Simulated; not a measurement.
# AgBr (Fm-3m): thermal expansion from first principles

How much does AgBr expand with temperature?

Experimental results on record:
- volume expansion coefficient 102.3 1e-6/K near room temperature (given in “Descriptors for thermal expansion in solids”, 2017, arXiv:1701.03966)

Program: an electronic-structure code. Level of theory: DFT LDA, scalar-relativistic, plane waves, PAW. Results are calculated unless marked as measured.

Most raw output is cut from this account.

The database entry behind the starting cell differs from later determinations by our own check (about 0.6 % short of the room-temperature cell), so it need not match the best structure at ambient conditions.

### Step 1. The structure

The structure is cubic, space group Fm-3m (No. 225). Conventional cell: a = 5.740 Å, b = 5.740 Å, c = 5.740 Å, α = 90.00°, β = 90.00°, γ = 90.00°. Nearest to Ag lie 6 Br at 2.87 Å. Nearest to Br lie 6 Ag at 2.87 Å. Farther neighbours and most contacts between anions are not listed.

### Step 2. A first coarse run

Before spending time, one coarse run tells the gap and the pressure of the starting cell.

Contents of input.yaml:

```yaml
crystal:
  lattice:
    - [0.0, 2.87015, 2.87015]
    - [2.87015, 0.0, 2.87015]
    - [2.87015, 2.87015, 0.0]
  atoms:
    - { symbol: Ag, position: [0.0, 0.0, 0.0] }
    - { symbol: Br, position: [0.5, 0.5, 0.5] }
kpoints:
  mp_grid: { grid: [6, 6, 6] }
hamiltonian:
  xc: lda
scf:
  occupations: { method: gaussian, width: 0.1 }
output:
  forces: true
  stress: true
  eigenvalues: true
```

Launch:

```sh
dft run input.yaml --threads 8 --pin off --max-ram 16384MiB --backend cpu --events-out ev --progress --plain --runs-dir out
```

Elapsed: 0.23 s, on 8 threads of Intel Xeon 6975P-C (Granite Rapids), shared host; peak memory 0.36 GiB; 0.66 s of CPU time.

This step gave:

```
pressure          : -4.192 GPa
volume per atom   : 23.64 Å³/atom
gap on the k-mesh : 0.3761 eV
```

The start is under -4.2 GPa at this level and looks like an insulator or semiconductor on this mesh.

### Step 3. Finding the static equilibrium

Phonons are second derivatives about a minimum, so cell and atoms are relaxed first, inside the symmetry of the start.

input.yaml, the sections that differ from step 2:

```yaml
kpoints:
  mp_grid: { grid: [10, 10, 10] }
scf:
  occupations: { method: gaussian, width: 0.02 }
output:
  forces: true
  stress: true
  eigenvalues: true
  write_density: true
  write_potential: true
  elf: true
  volumetric_format: npy
relax:
  adjacent_minimum: "off"
  f_tol: 0.005
  max_steps: 80
  cell: { stress_tol: 0.05 }
# crystal, hamiltonian: as in step 2
```

Run time: 1.1 s. Hardware: 8 threads; peak memory 0.43 GiB.

The steps of the relaxation:

| step | energy less that of the first step (eV) | largest force component (eV/Å) | pressure (GPa) | volume (Å³) |
| --- | --- | --- | --- | --- |
| 1 | 0.0000 | 0.0000 | -4.22 | 47.29 |
| 2 | -0.0464 | 0.0000 | 2.14 | 42.19 |
| 3 | -0.0545 | 0.0000 | -0.37 | 43.78 |
| 4 | -0.0548 | 0.0000 | -0.02 | 43.54 |
| 5* | -0.0540 | 0.0000 | -0.02 | 43.54 |

Relaxation steps marked * repeat the geometry before them on a plane-wave basis chosen anew for their cell, so energy and pressure can jump there.

The run keeps the 48 symmetry operations that it works with, so distortions that break them were not tested.

| conventional cell, symmetrised | before | after | change |
| --- | --- | --- | --- |
| a (Å) | 5.740 | 5.584 | -2.7 % |
| b (Å) | 5.740 | 5.584 | -2.7 % |
| c (Å) | 5.740 | 5.584 | -2.7 % |
| volume (Å³/atom) | 23.64 | 21.77 | -7.9 % |

Final coordinates:

```cif
data_structure
_symmetry_space_group_name_H-M 'P 1'
_symmetry_Int_Tables_number 1
_cell_length_a 3.9487
_cell_length_b 3.9487
_cell_length_c 3.9487
_cell_angle_alpha 60.000
_cell_angle_beta 60.000
_cell_angle_gamma 60.000
_cell_volume 43.54
loop_
_atom_site_label
_atom_site_type_symbol
_atom_site_fract_x
_atom_site_fract_y
_atom_site_fract_z
_atom_site_occupancy
Ag1 Ag 0.00000 0.00000 0.00000 1
Br2 Br 0.50000 0.50000 0.50000 1
```

Numbers from this step:

| Item | Value |
| --- | --- |
| pressure | -0.01920 GPa |
| gap on the k-mesh | 0.3823 eV |
| volume per atom | 21.77 Å³/atom |

Valence density in the ac plane of the conventional cell at fractional y = 0.000, with atoms of Ag and Br within 0.2 Å of it. It is the smooth field of the valence electrons, not physical close to the nuclei.

Values in e/Å³, 14 rows by 15 columns, each cell a mean:
```
14  7  1  0  0  1  1  1  1  1  1  0  1  4 12
 4  2  1  0  0  0  1  1  1  1  0  0  0  1  3
 1  0  0  0  0  0  0  1  0  0  0  0  0  0  0
 0  0  0  0  0  0  0  0  0  0  0  0  0  0  0
 1  1  0  0  0  0  1  1  1  0  0  0  0  0  1
 1  1  1  0  0  1  4  8  6  2  0  0  0  1  1
 0  1  1  0  0  2  9 18 14  4  1  0  1  1  1
 1  1  1  0  0  2  7 14 11  3  1  0  1  1  1
 1  1  0  0  0  1  2  4  3  1  0  0  0  1  1
 1  0  0  0  0  0  0  1  0  0  0  0  0  0  0
 0  0  0  0  0  0  0  0  0  0  0  0  0  0  0
 1  1  0  0  0  0  1  1  1  0  0  0  0  0  1
 8  4  1  0  0  1  1  1  1  1  0  0  0  2  6
18  9  2  0  0  1  1  0  1  1  1  0  1  5 14
```
Columns run along a (5.6 Å), rows up along c (5.6 Å), edges of the conventional cell, whose origin can differ from the input's. Atoms in or near the plane, at fractional coordinates: Ag at (0.00, 0.00), Ag at (0.50, 0.50), Br at (0.50, 0.00), Br at (0.00, 0.50).

Electrostatic potential energy in the ac plane of the conventional cell at fractional y = 0.000, with atoms of Ag and Br within 0.2 Å of it. With pseudopotentials it is smooth inside the atoms' cores, unlike the true potential.

Ten even steps from '0' (-67 eV) to '9' (13 eV), each cell a mean:
```
457997100489864
678998645899976
899999989999998
999999999999999
789999878999998
148998655799962
016997544689830
027997544689840
469998766899974
999999989999999
999999999999999
789999878999998
568998412699975
457996100389864
```
Columns run along a (5.6 Å; values clipped at the 3rd and 97th percentile), rows up along c (5.6 Å), edges of the conventional cell, whose origin can differ from the input's. Atoms in or near the plane, at fractional coordinates: Ag at (0.00, 0.00), Ag at (0.50, 0.50), Br at (0.50, 0.00), Br at (0.00, 0.50).

ELF in the ac plane of the conventional cell at fractional y = 0.000, with atoms of Ag and Br within 0.2 Å of it. It is the smooth field of the valence electrons, not physical close to the nuclei.

Ten even steps from '0' (0.04) to '9' (0.83), each cell a mean:
```
863159613982257
542149989961135
210015787630012
432001122100123
996201233201589
589413576412897
059514798522881
169513687522882
898412455312799
874101121100367
211002343210012
321027999841013
752159857972146
974169401882258
```
Columns run along a (5.6 Å), rows up along c (5.6 Å), edges of the conventional cell, whose origin can differ from the input's. Atoms in or near the plane, at fractional coordinates: Ag at (0.00, 0.00), Ag at (0.50, 0.50), Br at (0.50, 0.00), Br at (0.00, 0.50).

The relaxation ends with a pressure of -0.02 GPa.

### Step 4. Tight relaxation

The thresholds are tightened for a last relaxation ahead of the phonons, and where mesh or smearing change with them the cell follows.

Contents of input.yaml:

```yaml
crystal:
  lattice:
    - [0.0, 2.7921871972, 2.7921871972]
    - [2.7921871972, 0.0, 2.7921871972]
    - [2.7921871972, 2.7921871972, 0.0]
  atoms:
    - { symbol: Ag, position: [0.0, 0.0, 0.0] }
    - { symbol: Br, position: [0.5, 0.5, 0.5] }
kpoints:
  mp_grid: { grid: [12, 12, 12] }
hamiltonian:
  xc: lda
scf:
  occupations: { method: fixed }
output:
  forces: true
  stress: true
  eigenvalues: true
relax:
  adjacent_minimum: "off"
  f_tol: 0.001
  max_steps: 60
  cell: { stress_tol: 0.01 }
```

Wall time 1 s (8 threads); peak memory 0.44 GiB; 5.6 s of CPU time.

Little changed from the start: no atom moved by 0.005 Å and no cell edge by 0.1 %.

This step gave:

| Property | Result |
| --- | --- |
| pressure | 1.72e-4 GPa |
| gap on the k-mesh | 0.3824 eV |
| volume per atom | 21.76 Å³/atom |

The residual pressure is 1.7e-4 GPa, small enough for phonons.

### Step 5. Phonons on strained cells, cutoff 487.2 eV, k-mesh 12×12×12

Thermal expansion follows from how the free energy of the vibrations (and of the electrons in a metal) changes with strain, so the program makes strained cells, their phonons and a fit in one run.

input.yaml, the sections that differ from step 4:

```yaml
crystal:
  lattice:
    - [0.0, 2.7918932098, 2.7918932098]
    - [2.7918932098, 0.0, 2.7918932098]
    - [2.7918932098, 2.7918932098, 0.0]
  atoms:
    - { symbol: Ag, position: [0.0, 0.0, 0.0] }
    - { symbol: Br, position: [0.5, 0.5, 0.5] }
output:
  eigenvalues: true
phonons:
  method: dfpt
  qmesh: [2, 2, 2]
  temperatures: { t_max: 500.0, t_step: 25 }
  thermal_expansion: {}
# kpoints, hamiltonian, scf: as in step 4
# relax: removed
```

It took 2 min on 8 threads; peak memory 1.3 GiB.

Numbers from this step:

```yaml
pressure: 0.001203 GPa
gap_on_the_k_mesh: 0.3828 eV
volume_expansion_coefficient_at_298_k: 125.4 1e-6/K
c_p_at_298_k: 27.21 J/mol-atom/K
entropy_at_298_k: 53.36 J/mol-atom/K
isothermal_bulk_modulus_at_298_k: 41.17 GPa
grueneisen_parameter_at_298_k: 2.823
volume_at_298_k: 22.35 Å³/atom
principal_linear_expansion_coefficients_at_298_k: 41.8, 41.8, 41.8 1e-6/K
```

Strained cells of the study; zero-point energy where phonons were solved; the pressures are stresses at a fixed cutoff and can carry an offset from the finite basis. Expansion cells, by row:

| cell | \|a\| (Å) | \|b\| (Å) | \|c\| (Å) | V (Å³/atom) | E - E_lowest (meV/atom) | pressure, compression positive (GPa) | gap (eV) | zero-point energy (meV/atom) |
| --- | --- | --- | --- | --- | --- | --- | --- | --- |
| 1 | 3.948 | 3.948 | 3.948 | 21.76 | 0 | -0.019 | 0.3828 | - |
| 2 | 3.98 | 3.98 | 3.98 | 22.29 | 2.389 | -1.44 | 0.3774 | - |
| 3 | 3.917 | 3.917 | 3.917 | 21.25 | 2.526 | 1.592 | 0.3914 | - |
| 4 | 3.949 | 3.949 | 3.949 | 21.77 | 0.001 | -0.04 | 0.3827 | 15.15 |
| 5 | 3.969 | 3.969 | 3.969 | 22.1 | 0.987 | -0.949 | 0.379 | 14.53 |
| 6 | 3.997 | 3.997 | 3.997 | 22.58 | 5.662 | -2.146 | 0.3759 | 13.62 |
| 7 | 4.022 | 4.022 | 4.022 | 23 | 12.42 | -3.049 | 0.3752 | 12.83 |
| 8 | 3.91 | 3.91 | 3.91 | 21.13 | 3.895 | 2.005 | 0.394 | - |
| 9 | 3.929 | 3.929 | 3.929 | 21.45 | 0.939 | 0.943 | 0.3877 | - |
| 10 | 4.054 | 4.054 | 4.054 | 23.56 | 24.8 | -4.09 | 0.3769 | - |
| 11 | 4.041 | 4.041 | 4.041 | 23.33 | 19.25 | -3.681 | 0.3758 | 12.18 |

Quasi-harmonic; a, b, c are the run's own cell vectors. Expansion, by row:

| T (K) | a (Å) | b (Å) | c (Å) | alpha (deg) | beta (deg) | gamma (deg) | cell volume (Å³/cell) | alpha_a (1e-6/K) | alpha_b (1e-6/K) | alpha_c (1e-6/K) | alpha_V (1e-6/K) | C_P (J/mol-atom/K) | C_V (J/mol-atom/K) | S (J/mol-atom/K) | B_T (GPa) | B_S (GPa) | Grueneisen | extrapolation | fit error (1e-6/K) |
| --- | --- | --- | --- | --- | --- | --- | --- | --- | --- | --- | --- | --- | --- | --- | --- | --- | --- | --- | --- |
| 0 | 3.955 | 3.955 | 3.955 | 60 | 60 | 60 | 43.73 | 0 | 0 | 0 | 0 | 0 | 0 | 0 | 61.89 | 61.89 | - | 0 | 0 |
| 25 | 3.955 | 3.955 | 3.955 | 60 | 60 | 60 | 43.74 | 5.32 | 5.32 | 5.32 | 15.95 | 7.932 | 7.927 | 4.344 | 61.81 | 61.85 | 1.638 | 0 | 3.95 |
| 50 | 3.956 | 3.956 | 3.956 | 60 | 60 | 60 | 43.77 | 14.67 | 14.67 | 14.67 | 44.02 | 16.25 | 16.17 | 12.67 | 61.1 | 61.39 | 2.192 | 0 | 2.97 |
| 75 | 3.958 | 3.958 | 3.958 | 60 | 60 | 60 | 43.83 | 19.79 | 19.79 | 19.79 | 59.36 | 20.35 | 20.14 | 20.14 | 60.05 | 60.67 | 2.335 | 0 | 11.24 |
| 100 | 3.96 | 3.96 | 3.96 | 60 | 60 | 60 | 43.9 | 22.68 | 22.68 | 22.68 | 68.05 | 22.38 | 22.02 | 26.3 | 58.79 | 59.75 | 2.401 | 0 | 18.53 |
| 125 | 3.962 | 3.962 | 3.962 | 60 | 60 | 60 | 43.98 | 24.71 | 24.71 | 24.71 | 74.14 | 23.54 | 23.01 | 31.43 | 57.34 | 58.64 | 2.446 | 0 | 23.98 |
| 150 | 3.965 | 3.965 | 3.965 | 60 | 60 | 60 | 44.06 | 26.45 | 26.45 | 26.45 | 79.35 | 24.28 | 23.59 | 35.8 | 55.71 | 57.36 | 2.487 | 0 | 26.98 |
| 175 | 3.967 | 3.967 | 3.967 | 60 | 60 | 60 | 44.15 | 28.16 | 28.16 | 28.16 | 84.49 | 24.84 | 23.94 | 39.58 | 53.88 | 55.9 | 2.528 | 0 | 26.74 |
| 200 | 3.97 | 3.97 | 3.97 | 60 | 60 | 60 | 44.25 | 30.02 | 30.02 | 30.02 | 90.06 | 25.3 | 24.18 | 42.93 | 51.84 | 54.24 | 2.573 | 0 | 22.08 |
| 225 | 3.973 | 3.973 | 3.973 | 60 | 60 | 60 | 44.35 | 32.16 | 32.16 | 32.16 | 96.47 | 25.73 | 24.34 | 45.93 | 49.56 | 52.38 | 2.623 | 0 | 11.09 |
| 250 | 3.977 | 3.977 | 3.977 | 60 | 60 | 60 | 44.46 | 34.73 | 34.73 | 34.73 | 104.2 | 26.17 | 24.46 | 48.67 | 47.01 | 50.29 | 2.681 | 0 | 10.12 |
| 275 | 3.98 | 3.98 | 3.98 | 60 | 60 | 60 | 44.59 | 37.95 | 37.95 | 37.95 | 113.9 | 26.66 | 24.55 | 51.19 | 44.15 | 47.95 | 2.749 | 0 | 46.61 |
| 298.1 | 3.984 | 3.984 | 3.984 | 60 | 60 | 60 | 44.71 | 41.8 | 41.8 | 41.8 | 125.4 | 27.21 | 24.61 | 53.36 | 41.17 | 45.51 | 2.823 | 0 | 103.7 |
| 300 | 3.984 | 3.984 | 3.984 | 60 | 60 | 60 | 44.72 | 42.15 | 42.15 | 42.15 | 126.5 | 27.26 | 24.62 | 53.53 | 40.91 | 45.31 | 2.83 | 0 | 109.6 |
| 325 | 3.989 | 3.989 | 3.989 | 60 | 60 | 60 | 44.87 | 47.9 | 47.9 | 47.9 | 143.7 | 28.05 | 24.67 | 55.74 | 37.22 | 42.31 | 2.929 | 0 | 221 |
| 350 | 3.994 | 3.994 | 3.994 | 60 | 60 | 60 | 45.04 | 56.37 | 56.37 | 56.37 | 169.1 | 29.18 | 24.71 | 57.86 | 32.92 | 38.87 | 3.055 | 0 | 427.8 |
| 375 | 4 | 4 | 4 | 60 | 60 | 60 | 45.26 | 70.34 | 70.34 | 70.34 | 211 | 31.06 | 24.75 | 59.93 | 27.74 | 34.82 | 3.224 | 0 | 829.6 |
| 400 | 4.008 | 4.008 | 4.008 | 60 | 60 | 60 | 45.54 | 99.15 | 99.15 | 99.15 | 297.4 | 35.02 | 24.78 | 62.04 | 21.1 | 29.82 | 3.473 | 0 | 1186 |
| 425 | 4.022 | 4.022 | 4.022 | 60 | 60 | 60 | 46.02 | 222.5 | 222.5 | 222.5 | 667.6 | 52.72 | 24.81 | 64.51 | 10.64 | 22.6 | 3.965 | 0.01 | 2573530 |

Expansion coefficient against temperature; values in 1e-6/K:

| temperature (K) | volume | principal 1 |
| --- | --- | --- |
| 0 | 0 | 0 |
| 25 | 15.9 | 5.32 |
| 50 | 44.0 | 14.7 |
| 75 | 59.4 | 19.8 |
| 100 | 68.0 | 22.7 |
| 125 | 74.1 | 24.7 |
| 150 | 79.3 | 26.4 |
| 175 | 84.5 | 28.2 |
| 200 | 90.1 | 30.0 |
| 225 | 96.5 | 32.2 |
| 250 | 104 | 34.7 |
| 275 | 114 | 38.0 |
| 298 | 125 | 41.8 |
| 300 | 126 | 42.1 |
| 325 | 144 | 47.9 |
| 350 | 169 | 56.4 |
| 375 | 211 | 70.3 |
| 400 | 297 | 99.2 |
| 425 | 668 | 223 |

At 298 K the volume expansion is 125 × 10⁻⁶/K and B_T is 41.2 GPa. The log warns that this q-mesh is too narrow, so the figure can be far off. The program raised the cutoff to 487.2 eV by itself: with no cutoff typed, the study takes about 1.16 times the default for its relaxations and scales it with the volume for the phonons.

### Step 6. The quasi-harmonic study, k-mesh 8×8×8, q-mesh 4×4×4

input.yaml: that of step 5 with these lines changed.

```diff
@@ -9,3 +9,3 @@
 kpoints:
-  mp_grid: { grid: [12, 12, 12] }
+  mp_grid: { grid: [8, 8, 8] }
 hamiltonian:
@@ -18,3 +18,3 @@
   method: dfpt
-  qmesh: [2, 2, 2]
+  qmesh: [4, 4, 4]
   temperatures: { t_max: 500.0, t_step: 25 }
```

Run time: 3.5 min. Hardware: 8 threads; peak memory 1.3 GiB; 25 min of CPU time.

Numbers from this step:

```yaml
pressure: 0.005636 GPa
gap_on_the_k_mesh: 0.3826 eV
volume_expansion_coefficient_at_298_k: 116.1 1e-6/K
c_p_at_298_k: 26.98 J/mol-atom/K
entropy_at_298_k: 52.00 J/mol-atom/K
isothermal_bulk_modulus_at_298_k: 44.02 GPa
grueneisen_parameter_at_298_k: 2.798
principal_linear_expansion_coefficients_at_298_k: 38.71, 38.71, 38.71 1e-6/K
```

Strained cells of the study; zero-point energy where phonons were solved; the pressures are stresses at a fixed cutoff and can carry an offset from the finite basis. Expansion cells, by row:

| cell | \|a\| (Å) | \|b\| (Å) | \|c\| (Å) | V (Å³/atom) | E - E_lowest (meV/atom) | pressure, compression positive (GPa) | gap (eV) | zero-point energy (meV/atom) |
| --- | --- | --- | --- | --- | --- | --- | --- | --- |
| 1 | 3.948 | 3.948 | 3.948 | 21.76 | 0 | -0.015 | 0.3826 | - |
| 2 | 3.98 | 3.98 | 3.98 | 22.29 | 2.376 | -1.436 | 0.3773 | - |
| 3 | 3.917 | 3.917 | 3.917 | 21.25 | 2.54 | 1.597 | 0.3913 | - |
| 4 | 3.949 | 3.949 | 3.949 | 21.77 | 0.001 | -0.04 | 0.3825 | 15.67 |
| 5 | 3.969 | 3.969 | 3.969 | 22.1 | 0.991 | -0.949 | 0.3788 | 15.05 |
| 6 | 3.998 | 3.998 | 3.998 | 22.6 | 5.803 | -2.17 | 0.3757 | 14.11 |
| 7 | 4.023 | 4.023 | 4.023 | 23.02 | 12.72 | -3.081 | 0.3751 | 13.29 |
| 8 | 3.91 | 3.91 | 3.91 | 21.13 | 3.898 | 2.006 | 0.3938 | - |
| 9 | 3.929 | 3.929 | 3.929 | 21.45 | 0.941 | 0.943 | 0.3875 | - |
| 10 | 4.055 | 4.055 | 4.055 | 23.58 | 25.22 | -4.118 | 0.3769 | - |
| 11 | 4.011 | 4.011 | 4.011 | 22.81 | 8.946 | -2.638 | 0.3751 | 13.71 |

Quasi-harmonic; a, b, c are the run's own cell vectors. Expansion, by row:

| T (K) | a (Å) | b (Å) | c (Å) | alpha (deg) | beta (deg) | gamma (deg) | cell volume (Å³/cell) | alpha_a (1e-6/K) | alpha_b (1e-6/K) | alpha_c (1e-6/K) | alpha_V (1e-6/K) | C_P (J/mol-atom/K) | C_V (J/mol-atom/K) | S (J/mol-atom/K) | B_T (GPa) | B_S (GPa) | Grueneisen | extrapolation | fit error (1e-6/K) |
| --- | --- | --- | --- | --- | --- | --- | --- | --- | --- | --- | --- | --- | --- | --- | --- | --- | --- | --- | --- |
| 0 | 3.955 | 3.955 | 3.955 | 60 | 60 | 60 | 43.74 | 0 | 0 | 0 | 0 | 0 | 0 | 0 | 61.9 | 61.9 | - | 0 | 0 |
| 25 | 3.955 | 3.955 | 3.955 | 60 | 60 | 60 | 43.75 | 5.42 | 5.42 | 5.42 | 16.27 | 7.325 | 7.319 | 3.574 | 61.79 | 61.84 | 1.809 | 0 | 0.26 |
| 50 | 3.956 | 3.956 | 3.956 | 60 | 60 | 60 | 43.78 | 14.85 | 14.85 | 14.85 | 44.55 | 15.89 | 15.81 | 11.56 | 61.09 | 61.4 | 2.269 | 0 | 0.25 |
| 75 | 3.958 | 3.958 | 3.958 | 60 | 60 | 60 | 43.84 | 20.01 | 20.01 | 20.01 | 60.02 | 20.14 | 19.93 | 18.92 | 60.08 | 60.72 | 2.389 | 0 | 0.84 |
| 100 | 3.96 | 3.96 | 3.96 | 60 | 60 | 60 | 43.91 | 22.91 | 22.91 | 22.91 | 68.72 | 22.25 | 21.89 | 25.03 | 58.9 | 59.88 | 2.445 | 0 | 1.34 |
| 125 | 3.962 | 3.962 | 3.962 | 60 | 60 | 60 | 43.99 | 24.9 | 24.9 | 24.9 | 74.69 | 23.45 | 22.92 | 30.14 | 57.57 | 58.91 | 2.485 | 0 | 1.68 |
| 150 | 3.965 | 3.965 | 3.965 | 60 | 60 | 60 | 44.07 | 26.54 | 26.54 | 26.54 | 79.62 | 24.23 | 23.52 | 34.49 | 56.11 | 57.8 | 2.521 | 0 | 1.82 |
| 175 | 3.968 | 3.968 | 3.968 | 60 | 60 | 60 | 44.16 | 28.1 | 28.1 | 28.1 | 84.29 | 24.8 | 23.89 | 38.27 | 54.5 | 56.56 | 2.557 | 0 | 1.7 |
| 200 | 3.97 | 3.97 | 3.97 | 60 | 60 | 60 | 44.26 | 29.71 | 29.71 | 29.71 | 89.14 | 25.26 | 24.14 | 41.61 | 52.74 | 55.18 | 2.595 | 0 | 1.29 |
| 225 | 3.973 | 3.973 | 3.973 | 60 | 60 | 60 | 44.36 | 31.5 | 31.5 | 31.5 | 94.5 | 25.68 | 24.31 | 44.61 | 50.81 | 53.66 | 2.638 | 0 | 0.48 |
| 250 | 3.977 | 3.977 | 3.977 | 60 | 60 | 60 | 44.47 | 33.55 | 33.55 | 33.55 | 100.7 | 26.09 | 24.44 | 47.33 | 48.7 | 51.99 | 2.686 | 0 | 1.18 |
| 275 | 3.98 | 3.98 | 3.98 | 60 | 60 | 60 | 44.59 | 35.98 | 35.98 | 35.98 | 108 | 26.52 | 24.53 | 49.84 | 46.38 | 50.15 | 2.74 | 0 | 3.35 |
| 298.1 | 3.984 | 3.984 | 3.984 | 60 | 60 | 60 | 44.7 | 38.71 | 38.71 | 38.71 | 116.1 | 26.98 | 24.6 | 52 | 44.02 | 48.28 | 2.798 | 0 | 6.15 |
| 300 | 3.984 | 3.984 | 3.984 | 60 | 60 | 60 | 44.71 | 38.96 | 38.96 | 38.96 | 116.9 | 27.02 | 24.6 | 52.17 | 43.82 | 48.13 | 2.803 | 0 | 6.4 |
| 325 | 3.988 | 3.988 | 3.988 | 60 | 60 | 60 | 44.85 | 42.7 | 42.7 | 42.7 | 128.1 | 27.61 | 24.66 | 54.35 | 40.99 | 45.89 | 2.876 | 0 | 10.26 |
| 350 | 3.992 | 3.992 | 3.992 | 60 | 60 | 60 | 45 | 47.6 | 47.6 | 47.6 | 142.8 | 28.36 | 24.7 | 56.43 | 37.82 | 43.42 | 2.962 | 0 | 13.64 |
| 375 | 3.998 | 3.998 | 3.998 | 60 | 60 | 60 | 45.17 | 54.34 | 54.34 | 54.34 | 163 | 29.38 | 24.74 | 58.42 | 34.23 | 40.65 | 3.068 | 0 | 10.03 |
| 400 | 4.003 | 4.003 | 4.003 | 60 | 60 | 60 | 45.37 | 64.31 | 64.31 | 64.31 | 192.9 | 30.89 | 24.77 | 60.36 | 30.08 | 37.51 | 3.201 | 0 | 39.13 |
| 425 | 4.011 | 4.011 | 4.011 | 60 | 60 | 60 | 45.62 | 80.95 | 80.95 | 80.95 | 242.8 | 33.44 | 24.79 | 62.3 | 25.11 | 33.87 | 3.379 | 0 | 489.1 |
| 450 | 4.02 | 4.02 | 4.02 | 60 | 60 | 60 | 45.95 | 116.3 | 116.3 | 116.3 | 348.8 | 39 | 24.82 | 64.34 | 18.73 | 29.43 | 3.642 | 0.16 | 567211 |

Table of expansion coefficient by temperature; values in 1e-6/K:

| temperature (K) | volume | principal 1 |
| --- | --- | --- |
| 0 | 0 | 0 |
| 25 | 16.3 | 5.42 |
| 50 | 44.5 | 14.8 |
| 75 | 60.0 | 20.0 |
| 100 | 68.7 | 22.9 |
| 125 | 74.7 | 24.9 |
| 150 | 79.6 | 26.5 |
| 175 | 84.3 | 28.1 |
| 200 | 89.1 | 29.7 |
| 225 | 94.5 | 31.5 |
| 250 | 101 | 33.5 |
| 275 | 108 | 36.0 |
| 298 | 116 | 38.7 |
| 300 | 117 | 39.0 |
| 325 | 128 | 42.7 |
| 350 | 143 | 47.6 |
| 375 | 163 | 54.3 |
| 400 | 193 | 64.3 |
| 425 | 243 | 81.0 |
| 450 | 349 | 116 |

Changing the q-mesh (2×2×2 → 4×4×4) and the k-mesh (12×12×12 → 8×8×8) takes the volume expansion at 298 K from 125 to 116 × 10⁻⁶/K and B_T from 41.2 to 44.0 GPa.

### Step 7. A new level, relaxed again

The functional, the potentials or the cutoff change, so the crystal is relaxed again at the new setting.

input.yaml, the sections that differ from step 6:

```yaml
kpoints:
  mp_grid: { grid: [12, 12, 12] }
output:
  forces: true
  stress: true
  eigenvalues: true
basis:
  ecutwfc: 320.0
relax:
  adjacent_minimum: "off"
  f_tol: 0.001
  max_steps: 60
  cell: { stress_tol: 0.01 }
# crystal, hamiltonian, scf: as in step 6
# phonons: removed
```

Elapsed: 0.5 s, on 8 threads; peak memory 0.39 GiB.

Little changed from the start: no atom moved by 0.005 Å and no cell edge by 0.1 %.

This step gave:

```
pressure          : -0.005123 GPa
gap on the k-mesh : 0.3937 eV
```

The residual pressure is -0.0051 GPa, small enough for phonons.

(Part 1 of 2 ends here.)

[Logs are printed without paths, hosts, clocks, repeated set-up lines and the standing remarks that a program may print on its own settings, such as how far it seeks lower states.]

[Hosts, paths, dates, database ids (printed as entryN), source tags and the programs' standing remarks are cut or masked in the printed files.]

[A step with changed settings may run another functional than the one named; its input shows which.]

[Pressures of single members of a volume series are the stress at the run's cutoff; with an incomplete basis they can lie off −dE/dV of the same runs, and they are not shown converged.]
